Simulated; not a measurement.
Consider BaH2 (Pnma).

```xyz
12
Lattice="6.7920 0.0000 0.0000 0.0000 4.1680 0.0000 0.0000 0.0000 7.8580" Properties=species:S:1:pos:R:3 pbc="T T T"
Ba    1.7679    1.0420    6.9829
Ba    1.6281    3.1260    3.0539
Ba    5.1639    1.0420    4.8041
Ba    5.0241    3.1260    0.8751
H     0.2921    1.0420    1.3673
H     3.1039    3.1260    5.2963
H     3.6881    1.0420    2.5617
H     6.4999    3.1260    6.4907
H     4.3876    1.0420    7.1783
H     5.8004    3.1260    3.2493
H     0.9916    1.0420    4.6087
H     2.4044    3.1260    0.6797
```

The cell and positions come from the Crystallography Open Database and are kept as given unless a step says otherwise. Spin-orbit coupling is left out unless a run names it.

Gaps computed with an electronic-structure code without a self-energy: LDA 2.63 eV, LDA+SOC 2.63 eV, r2SCAN 3.36 eV, HSE06 3.90 eV and PBE0 4.61 eV.

Question: Estimate the G0W0@LDA gap with 2×4×2 mesh, 1022 empty bands, screening to 160 eV, PAW set soft_1 files.

About 4.58 eV: on its mesh the run moves the gap from 2.80 eV by +1.78 eV. Among the scalar-relativistic levels given, PBE0 is nearest (+0.03 eV). Bands and cutoff are finite, so the gap is not at the basis limit. The miss can reach some tenths of an eV and take either sign; the mesh is an error of its own. The 2×4×2 mesh is coarse for this cell (its supercell is 14 Å along the shortest edge). The RPA ε∞ on it, from the LDA start, is 3.99, 4.32 and 4.44; such meshes misread the long-range screening, most where the gap is narrow. The many-body steps are scalar-relativistic: spin-orbit coupling is not in them.

Wall times in the study that this comes from, which may hold more runs than are used here (BaH2, 12 atoms), all on 1 × NVIDIA H100 80GB HBM3 (shared by up to 6 runs) with 3 threads of AMD EPYC 7R13 (Zen 3), shared host:

| run | level | k-mesh | cutoff | empty bands | screening cutoff | frequencies | wall time |
| --- | --- | --- | --- | --- | --- | --- | --- |
| SCF and bands | LDA | 4×6×4 | 420 eV | – | – | – | 10 s |
| G0W0 | LDA | 2×4×2 | 420 eV | 1022 | 160 eV | contour deformation | 51 s |
| SCF and bands | HSE06 | 2×4×2 | 420 eV | – | – | – | 30 s |
| SCF and bands | r2SCAN | 4×6×4 | 500 eV | – | – | – | 16 s |
| SCF and bands | LDA, spin-orbit | 4×6×4 | 420 eV | – | – | – | 17 s |
| SCF and bands | PBE0 | 2×4×2 | 420 eV | – | – | – | 31 s |

[Paths, hosts, dates, memory and timing lines, banners, echoed tables and standing remarks are left out of the program output.]

[Logs are printed without paths, hosts, clocks, repeated set-up lines and the standing remarks that a program may print on its own settings, such as how far it seeks lower states.]

[Runs of the session that timed out or met a known fault of the program may be left out.]

[Cells called generated may have been cut or substituted from an entry of the Crystallography Open Database or the Materials Project.]

[Hosts, paths, dates, database ids (printed as entryN), source tags and the programs' standing remarks are cut or masked in the printed files.]
